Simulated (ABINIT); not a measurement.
# Cs (Im-3m): phonons and their coupling to the electrons, part 3 of 5

Aim: phonons of metallic Cs (Im-3m) and how strongly they couple to the electrons.

ABINIT 10.8.3; DFT PBE, scalar-relativistic, plane waves, PseudoDojo norm-conserving pseudopotentials.

So far. Step 3 (Relaxing the cell and atoms): The volume changes by +4.8 % in this run and stands +4.8 % from the first cell. The relaxed cell has a = 6.163 Å (conventional setting).

### 7. Dispersion

anaddb transforms the dynamical matrices to force constants and back along the path; points of the mesh come back as solved, but for the sum rule and, in polar crystals, the LO-TO term at Γ; the rest is interpolation.

anaddb.abi reads:

```
ddb_filepath "all_DDB"
output_file "anaddb.abo"
outdata_prefix "anaddb"
ifcflag 1
ngqpt 4 4 4
nqshft 1
q1shft 0.0 0.0 0.0
asr 1
chneut 0
dipdip 0
dipquad 0
quadquad 0
enunit 0
eivec 0
nph1l 62
qph1l 
    0.0 0.0 0.0 1.0
    0.05 -0.05 0.05 1.0
    0.1 -0.1 0.1 1.0
    0.15 -0.15 0.15 1.0
    0.2 -0.2 0.2 1.0
    0.25 -0.25 0.25 1.0
    0.3 -0.3 0.3 1.0
    0.35 -0.35 0.35 1.0
    0.4 -0.4 0.4 1.0
    0.45 -0.45 0.45 1.0
    0.5 -0.5 0.5 1.0
    0.45 -0.45 0.5 1.0
    0.4 -0.4 0.5 1.0
    0.35 -0.35 0.5 1.0
    0.3 -0.3 0.5 1.0
    0.25 -0.25 0.5 1.0
    0.2 -0.2 0.5 1.0
    0.15 -0.15 0.5 1.0
    0.1 -0.1 0.5 1.0
    0.05 -0.05 0.5 1.0
    0.0 0.0 0.5 1.0
    0.0 0.0 0.45 1.0
    0.0 0.0 0.4 1.0
    0.0 0.0 0.35 1.0
    0.0 0.0 0.3 1.0
    0.0 0.0 0.25 1.0
    0.0 0.0 0.2 1.0
    0.0 0.0 0.15 1.0
    0.0 0.0 0.1 1.0
    0.0 0.0 0.05 1.0
    0.0 0.0 0.0 1.0
    0.025 0.025 0.025 1.0
    0.05 0.05 0.05 1.0
    0.075 0.075 0.075 1.0
    0.1 0.1 0.1 1.0
    0.125 0.125 0.125 1.0
    0.15 0.15 0.15 1.0
    0.175 0.175 0.175 1.0
    0.2 0.2 0.2 1.0
    0.225 0.225 0.225 1.0
    0.25 0.25 0.25 1.0
    0.275 0.175 0.275 1.0
    0.3 0.1 0.3 1.0
    0.325 0.025 0.325 1.0
    0.35 -0.05 0.35 1.0
    0.375 -0.125 0.375 1.0
    0.4 -0.2 0.4 1.0
    0.425 -0.275 0.425 1.0
    0.45 -0.35 0.45 1.0
    0.475 -0.425 0.475 1.0
    0.5 -0.5 0.5 1.0
    0.25 0.25 0.25 1.0
    0.225 0.225 0.275 1.0
    0.2 0.2 0.3 1.0
    0.175 0.175 0.325 1.0
    0.15 0.15 0.35 1.0
    0.125 0.125 0.375 1.0
    0.1 0.1 0.4 1.0
    0.075 0.075 0.425 1.0
    0.05 0.05 0.45 1.0
    0.025 0.025 0.475 1.0
    0.0 0.0 0.5 1.0
```

mrgddb.in reads:

```
all_DDB
merged
8
dfpt_gammao_DDB
dfpt_qo_DS1_DDB
dfpt_qo_DS2_DDB
dfpt_qo_DS3_DDB
dfpt_qo_DS4_DDB
dfpt_qo_DS5_DDB
dfpt_qo_DS6_DDB
dfpt_qo_DS7_DDB
```

The run is started by

```sh
mrgddb < mrgddb.in > mrgddb.log
OMP_NUM_THREADS=1 anaddb anaddb.abi > anaddb.log
```

Numbers of over 12 decimals in the logs are rounded to 6 here.

anaddb.abo, the main output file:

```text
[banners, grids, parts of the stress and lines that vanish by symmetry left out]
-outvars_anaddb: echo values of input variables ----------------------

 Flags :
[...]
Phonon wavevector (reduced coordinates) :  0.00000  0.00000  0.00000
 Phonon energies in Hartree :
[...]
Phonon frequencies in cm-1    :
-  0.000000E+00  0.000000E+00  0.000000E+00
[...]
Phonon wavevector (reduced coordinates) :  0.05000 -0.05000  0.05000
 Phonon energies in Hartree :
[...]
Phonon frequencies in cm-1    :
-  4.739501E+00  4.739501E+00  5.817719E+00
[...]
Phonon wavevector (reduced coordinates) :  0.10000 -0.10000  0.10000
 Phonon energies in Hartree :
[...]
Phonon frequencies in cm-1    :
-  9.428558E+00  9.428558E+00  1.132873E+01
[...]
Phonon wavevector (reduced coordinates) :  0.15000 -0.15000  0.15000
 Phonon energies in Hartree :
[...]
Phonon frequencies in cm-1    :
-  1.398766E+01  1.398766E+01  1.629667E+01
  Phonon wavevector (reduced coordinates) :  0.20000 -0.20000  0.20000
 Phonon energies in Hartree :
[...]
Phonon frequencies in cm-1    :
-  1.830502E+01  1.830502E+01  2.059590E+01
  Phonon wavevector (reduced coordinates) :  0.25000 -0.25000  0.25000
 Phonon energies in Hartree :
[...]
Phonon frequencies in cm-1    :
-  2.225721E+01  2.225721E+01  2.420510E+01
  Phonon wavevector (reduced coordinates) :  0.30000 -0.30000  0.30000
 Phonon energies in Hartree :
[...]
Phonon frequencies in cm-1    :
-  2.572871E+01  2.572871E+01  2.716075E+01
  Phonon wavevector (reduced coordinates) :  0.35000 -0.35000  0.35000
 Phonon energies in Hartree :
[...]
Phonon frequencies in cm-1    :
-  2.861218E+01  2.861218E+01  2.949867E+01
  Phonon wavevector (reduced coordinates) :  0.40000 -0.40000  0.40000
 Phonon energies in Hartree :
[...]
Phonon frequencies in cm-1    :
-  3.079699E+01  3.079699E+01  3.121729E+01
  Phonon wavevector (reduced coordinates) :  0.45000 -0.45000  0.45000
 Phonon energies in Hartree :
[...]
Phonon frequencies in cm-1    :
-  3.216984E+01  3.216984E+01  3.227902E+01
  Phonon wavevector (reduced coordinates) :  0.50000 -0.50000  0.50000
 Phonon energies in Hartree :
[...]
Phonon frequencies in cm-1    :
-  3.263936E+01  3.263936E+01  3.263936E+01
  Phonon wavevector (reduced coordinates) :  0.45000 -0.45000  0.50000
 Phonon energies in Hartree :
[...]
Phonon frequencies in cm-1    :
-  3.218624E+01  3.240458E+01  3.267773E+01
  Phonon wavevector (reduced coordinates) :  0.40000 -0.40000  0.50000
 Phonon energies in Hartree :
[...]
Phonon frequencies in cm-1    :
-  3.085523E+01  3.171865E+01  3.279535E+01
  Phonon wavevector (reduced coordinates) :  0.35000 -0.35000  0.50000
 Phonon energies in Hartree :
[...]
Phonon frequencies in cm-1    :
-  2.872781E+01  3.063456E+01  3.299657E+01
[...]
Phonon wavevector (reduced coordinates) :  0.17500  0.17500  0.32500
 Phonon energies in Hartree :
[...]
Phonon frequencies in cm-1    :
-  2.000630E+01  2.526676E+01  3.063206E+01
  Phonon wavevector (reduced coordinates) :  0.15000  0.15000  0.35000
 Phonon energies in Hartree :
[...]
Phonon frequencies in cm-1    :
-  1.778310E+01  2.472149E+01  3.180457E+01
  Phonon wavevector (reduced coordinates) :  0.12500  0.12500  0.37500
 Phonon energies in Hartree :
[...]
Phonon frequencies in cm-1    :
-  1.550869E+01  2.408238E+01  3.278952E+01
  Phonon wavevector (reduced coordinates) :  0.10000  0.10000  0.40000
 Phonon energies in Hartree :
[...]
Phonon frequencies in cm-1    :
-  1.323992E+01  2.340391E+01  3.358799E+01
  Phonon wavevector (reduced coordinates) :  0.07500  0.07500  0.42500
 Phonon energies in Hartree :
[...]
Phonon frequencies in cm-1    :
-  1.106663E+01  2.275518E+01  3.420297E+01
  Phonon wavevector (reduced coordinates) :  0.05000  0.05000  0.45000
 Phonon energies in Hartree :
[...]
Phonon frequencies in cm-1    :
-  9.142774E+00  2.221349E+01  3.463833E+01
  Phonon wavevector (reduced coordinates) :  0.02500  0.02500  0.47500
 Phonon energies in Hartree :
[...]
Phonon frequencies in cm-1    :
-  7.732774E+00  2.185228E+01  3.489776E+01
  Phonon wavevector (reduced coordinates) :  0.00000  0.00000  0.50000
 Phonon energies in Hartree :
[...]
Phonon frequencies in cm-1    :
-  7.196234E+00  2.172527E+01  3.498393E+01
-
```

Run time: 0.5 s. Hardware: 1 thread of Arm Neoverse V1, shared host.

This step gave:

* lowest frequency on the path: 0 cm⁻¹

Anaddb. Phonon branches along the path, in cm⁻¹:

```csv
point,branch 1,branch 2,branch 3
Γ,0,0,0
halfway,22,22,24
H,33,33,33
halfway,23,28,34
N,7,22,35
halfway,5,15,24
Γ,0,0,0
halfway,14,14,28
P,26,26,26
halfway,17,31,31
H,33,33,33
jump to P,26,26,26
halfway,16,24,33
N,7,22,35
```

The phonon branches as a text plot (rows in cm⁻¹):

```
     34 |                ******                               ***
     33 |          ******      *                        ***
     31 |         *   *         *            **     **** *   *
     30 |        *     **                   *      *    *   *
     28 |        *     *                   *   *  *
     27 |       *        *                       *         *
     26 |       *       * *                     *      *   **
     24 |     **                 *        *    *           * **
     23 |     **         * **                    *             **
     21 |    *               ***              *       *
     20 |                 *     * *      *   *              *
     18 |    *                                    *          *
     17 |   *                               *        *
     15 |                        * *               **
     14 |   *                              *                  *
     12 |                         *     *
     11 |  *               *        *     *
      9 |  *                       *                           *
      8 |                   *            *                      *
      7 |                    ****   *  *
      5 | *                      **  *  *
      4 |                          * *
      2 |                           *  *
      1 |*                           **
         Γ           H       N        Γ         P        H|P    N
```

All branches are real along the path.

### 8. Sums over the zone

Sums over the zone need many more wavevectors than were solved, so the interpolation is sampled on a dense mesh.

anaddb.abi reads:

```
ddb_filepath "all_DDB"
output_file "anaddb.abo"
outdata_prefix "anaddb"
ifcflag 1
ngqpt 4 4 4
nqshft 1
q1shft 0.0 0.0 0.0
asr 1
chneut 0
dipdip 0
dipquad 0
quadquad 0
prtdos 2
ng2qpt 10 10 10
dosdeltae 4.5563e-06
ntemper 11
temperinc 100.0
tempermin 0.0
```

The run is started by

```sh
OMP_NUM_THREADS=1 anaddb anaddb.abi > anaddb.log
```

anaddb.abo, the main output file:

```text
[banners, grids, parts of the stress and lines that vanish by symmetry left out]
-outvars_anaddb: echo values of input variables ----------------------

 Flags :
     ifcflag         1
 Miscellaneous information :
         asr         1
      chneut         0
 Interatomic Force Constants Inputs :
      dipdip         0
     dipquad         0
    quadquad         0
      ifcana         0
      ifcout         0
 Description of grid 1 :
        brav         1
       ngqpt         4         4         4
      nqshft         1
      q1shft
                     0.00000000E+00  0.00000000E+00  0.00000000E+00
 Phonon DOS information :
   dosdeltae  4.55630000E-06
    dossmear  4.55633525E-06
 Description of grid 2 (Fourier interp. or BZ sampling):
      ng2qpt        10        10        10
      ngrids         4
      q2shft         0.00000000E+00  0.00000000E+00  0.00000000E+00

================================================================================

 read the DDB information and perform some checks

  ==== Info on the Cryst% object ====
 Real(R)+Recip(G) space primitive vectors, cartesian coordinates (Bohr,Bohr^-1):
 R(1)= -5.8234123  5.8234123  5.8234123  G(1)=  0.0000000  0.0858603  0.0858603
 R(2)=  5.8234123 -5.8234123  5.8234123  G(2)=  0.0858603  0.0000000  0.0858603
 R(3)=  5.8234123  5.8234123 -5.8234123  G(3)=  0.0858603  0.0858603  0.0000000
 Unit cell volume ucvol=  7.8993728E+02 bohr^3
 Angles (23,13,12)=  1.09471221E+02  1.09471221E+02  1.09471221E+02 degrees
 Time-reversal symmetry is present
 Reduced atomic positions [iatom, xred, symbol]:
    1)    0.0000000  0.0000000  0.0000000  Cs

 DDB file with 8 blocks has been read.

================================================================================

 Calculation of the interatomic forces

       Homogeneous q point set in the B.Z.
 Grid q points  :       64
  1)   0.00000000E+00  0.00000000E+00  0.00000000E+00
  2)   2.50000000E-01  0.00000000E+00  0.00000000E+00
  3)   5.00000000E-01  0.00000000E+00  0.00000000E+00
  4)  -2.50000000E-01  0.00000000E+00  0.00000000E+00
  5)   0.00000000E+00  2.50000000E-01  0.00000000E+00
  6)   2.50000000E-01  2.50000000E-01  0.00000000E+00
  7)   5.00000000E-01  2.50000000E-01  0.00000000E+00
  8)  -2.50000000E-01  2.50000000E-01  0.00000000E+00
  9)   0.00000000E+00  5.00000000E-01  0.00000000E+00
 10)   2.50000000E-01  5.00000000E-01  0.00000000E+00
 11)   5.00000000E-01  5.00000000E-01  0.00000000E+00
 12)  -2.50000000E-01  5.00000000E-01  0.00000000E+00
 13)   0.00000000E+00 -2.50000000E-01  0.00000000E+00
 14)   2.50000000E-01 -2.50000000E-01  0.00000000E+00
[...]
58)   2.50000000E-01  5.00000000E-01 -2.50000000E-01
 59)   5.00000000E-01  5.00000000E-01 -2.50000000E-01
 60)  -2.50000000E-01  5.00000000E-01 -2.50000000E-01
 61)   0.00000000E+00 -2.50000000E-01 -2.50000000E-01
 62)   2.50000000E-01 -2.50000000E-01 -2.50000000E-01
 63)   5.00000000E-01 -2.50000000E-01 -2.50000000E-01
 64)  -2.50000000E-01 -2.50000000E-01 -2.50000000E-01

 The interatomic forces have been obtained

================================================================================

 Calculation of phonon density of states

 Average speed of sound partial sums:     0.3730334314E-03 (at units)
-                                   =           0.8161 [km/s]

 Debye frequency from partial sums:     0.1572897924E-03 (Ha)
-                                 =     0.1034917118E+01 (THz)
-Debye temperature from partial sums:     0.4966818809E+02 (K)

 Average speed of sound:     0.2504001572E-03 (at units)
-                      =           0.5478 [km/s]

 Debye frequency from DOS:     0.1055813914E-03 (Ha)
-                        =     0.6946921834E+00 (THz)
-Debye temperature from DOS:     0.3333996649E+02 (K)

-
```

The job ended after 0.51 s (1 thread).

Read from the output:

```yaml
share_of_modes_beyond_3i_cm_minus1_on_the_dense_interpolated_mesh: 0
zero_point_energy_per_atom: 4.14 meV
heat_capacity_at_300_k: 24.92 J/(mol atoms K)
vibrational_entropy_at_300_k: 82.72 J/(mol atoms K)
```

The phonon density of states has structure finer than the step of the table below, so its rows give means over 5 cm⁻¹, whole bins alone (the curve runs from -30 to 65 cm⁻¹). Peaks (cm⁻¹: height): 14.0: 0.112, 22.0: 0.133, 32.0: 0.249.

Tetrahedra. Table of phonon density of states by wavenumber; means over each step:

```csv
wavenumber (cm⁻¹),phonon density of states (1/cm⁻¹/cell)
-5,0
0,5.5e-4
5,0.0122
10,0.0735
15,0.0989
20,0.0995
25,0.119
30,0.134
35,0.0562
40,0
```

Harmonic thermodynamic functions per atom, summed over the density of states scaled to three modes an atom; melting is ignored. Thermodynamic functions:

| T (K) | F_vib (meV/atom) | S (J/mol-atom/K) | C_V (J/mol-atom/K) |
| --- | --- | --- | --- |
| 0 | 4.14 | 0 | 0 |
| 50 | -6.53 | 38.49 | 24.01 |
| 100 | -31.35 | 55.43 | 24.7 |
| 200 | -98.72 | 72.63 | 24.88 |
| 300 | -179.6 | 82.72 | 24.92 |
| 400 | -269.2 | 89.89 | 24.93 |
| 500 | -365.4 | 95.46 | 24.93 |
| 600 | -466.7 | 100 | 24.94 |
| 700 | -572.4 | 103.8 | 24.94 |
| 800 | -681.8 | 107.2 | 24.94 |
| 900 | -794.4 | 110.1 | 24.94 |
| 1000 | -910 | 112.7 | 24.94 |

At 300 K the heat capacity has reached 100 % of the Dulong-Petit value.

### 9. Levels on a dense mesh

The coupling is a sum over pairs of states at the Fermi level and needs a much denser mesh than the density does.

nscf.abi reads:

```
# bands on a dense mesh
iscf -2
getden_filepath "gso_DEN"
tolwfr 1.0d-16
nbdbuf 2
prtwf 1

# basis, mesh and filling
ecut 19.0
ngkpt 24 24 24
nshiftk 1
shiftk 0.0 0.0 0.0
istwfk *1
occopt 7
tsmear 0.01
nband 10
nstep 100
diemac 1000000.0
prtebands 0
prtgsr 0

# cell and atoms
acell 3*1.0 Angstrom
rprim 
    -3.081617079 3.081617079 3.081617079
    3.081617079 -3.081617079 3.081617079
    3.081617079 3.081617079 -3.081617079
ntypat 1
znucl 55
natom 1
typat 1
xred 
    0.0 0.0 0.0
pp_dirpath "./pseudo"
pseudos "Cs.upf"
```

The run is started by

```sh
OMP_NUM_THREADS=1 mpirun -n 4 abinit nscf.abi > nscf.log
```

nscf.abo, the main output file:

```text
[banners, grids, parts of the stress and lines that vanish by symmetry left out]
- input  file    -> nscf.abi
- output file    -> nscf.abo
- root for input  files -> nscfi
[...]
Symmetries : space group Im -3 m (#229); Bravais cI (body-center cubic)
[...]
mpw =        3174          nfft =       64000          nkpt =         413
[...]
== DATASET  1 ==================================================================
[...]
cutoff_energies: {ecut:  19.0, pawecutdg:  -1.0, }
[...]
-outvars: echo values of variables after computation
            acell      1.8897261259E+00  1.8897261259E+00  1.8897261259E+00 Bohr
================================================================================
```

Run time: 90 s. Hardware: 4 MPI ranks.

[end of part 3 of 5]

[Host names and launcher messages were left out of these logs when they were recorded.]

[Logs are printed without paths, hosts, clocks, repeated set-up lines and the standing remarks that a program may print on its own settings, such as how far it seeks lower states.]

[Hosts, paths, dates, database ids (printed as entryN), source tags and the programs' standing remarks are cut or masked in the printed files.]
